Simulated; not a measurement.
Records of electronic-structure calculations.

```
! title: EuS (Fm-3m): from the cell to its phonons
! method: DFT PBEsol+U, scalar-relativistic, plane waves, PAW
! program: unnamed code
! settings of one run: cutoff 420 eV, 12×12×12 k-mesh, 4×4×4 q-mesh, Gaussian occupations, smearing width 0.02 eV, collinear spin, U eff Eu: 6.0 eV, Hubbard terms Eu f U_eff 6 eV, starting moments 7.53 0 μB
! cost: 2 runs, 7.4 min in all on 4 threads of Intel Xeon 6975P-C (Granite Rapids), shared host (the runs of this entry)
! notes: The database entry behind the starting cell differs from later determinations by our own check (0.1 to 0.3 % short, probably kX units). The run is spin-polarised, with a total moment of 7.00 μB a cell (absolute 7.14). The program’s warnings: magnetic order settling ended and stability check not made. The ferromagnetic order comes from parallel starting moments and need not be the ground state. Spin-orbit coupling is left out, which can matter for the heavy elements here. With the macroscopic field of the longitudinal modes the top of the zone-centre spectrum lies at 256 cm⁻¹, against 176 cm⁻¹ without it. [rest of the remark cut]
! space group (within 0.01 Å): Fm-3m
! volume per atom: 25.3 Å³
! gap on the k-mesh: 0.344 eV
! highest optical mode at the zone centre (no LO-TO term): 176 cm⁻¹
! top of the zone-centre spectrum with the field: 256 cm⁻¹
! lowest optical zone-centre mode: 176 cm⁻¹
! mean high-frequency dielectric constant: 7.42
! mean static dielectric constant: 15.7
! largest Born charge (third of the trace): 2.64 e
! lowest mode on the q mesh (acoustic modes at Γ apart): 51.1 cm⁻¹
! highest frequency on the path or at a solved wavevector: 256 cm⁻¹
! zero-point energy per atom: 27.6 meV
! heat capacity at 300 K: 23.7 J/(mol atoms K)
! vibrational entropy at 300 K: 36.9 J/(mol atoms K)
! Debye temperature (second moment): 301 K
! imaginary modes on the 4×4×4 q mesh: none
! net magnetic moment of the cell as run: 7.00 μB
CELL_PARAMETERS angstrom
0.00000 2.93684 2.93684
2.93684 0.00000 2.93684
2.93684 2.93684 0.00000
ATOMIC_POSITIONS crystal
Eu 0.00000 0.00000 0.00000
S 0.50000 0.50000 0.50000
```

[Logs are printed without paths, hosts, clocks, repeated set-up lines and the standing remarks that a program may print on its own settings, such as how far it seeks lower states.]

[Hosts, paths, dates, database ids (printed as entryN), source tags and the programs' standing remarks are cut or masked in the printed files.]
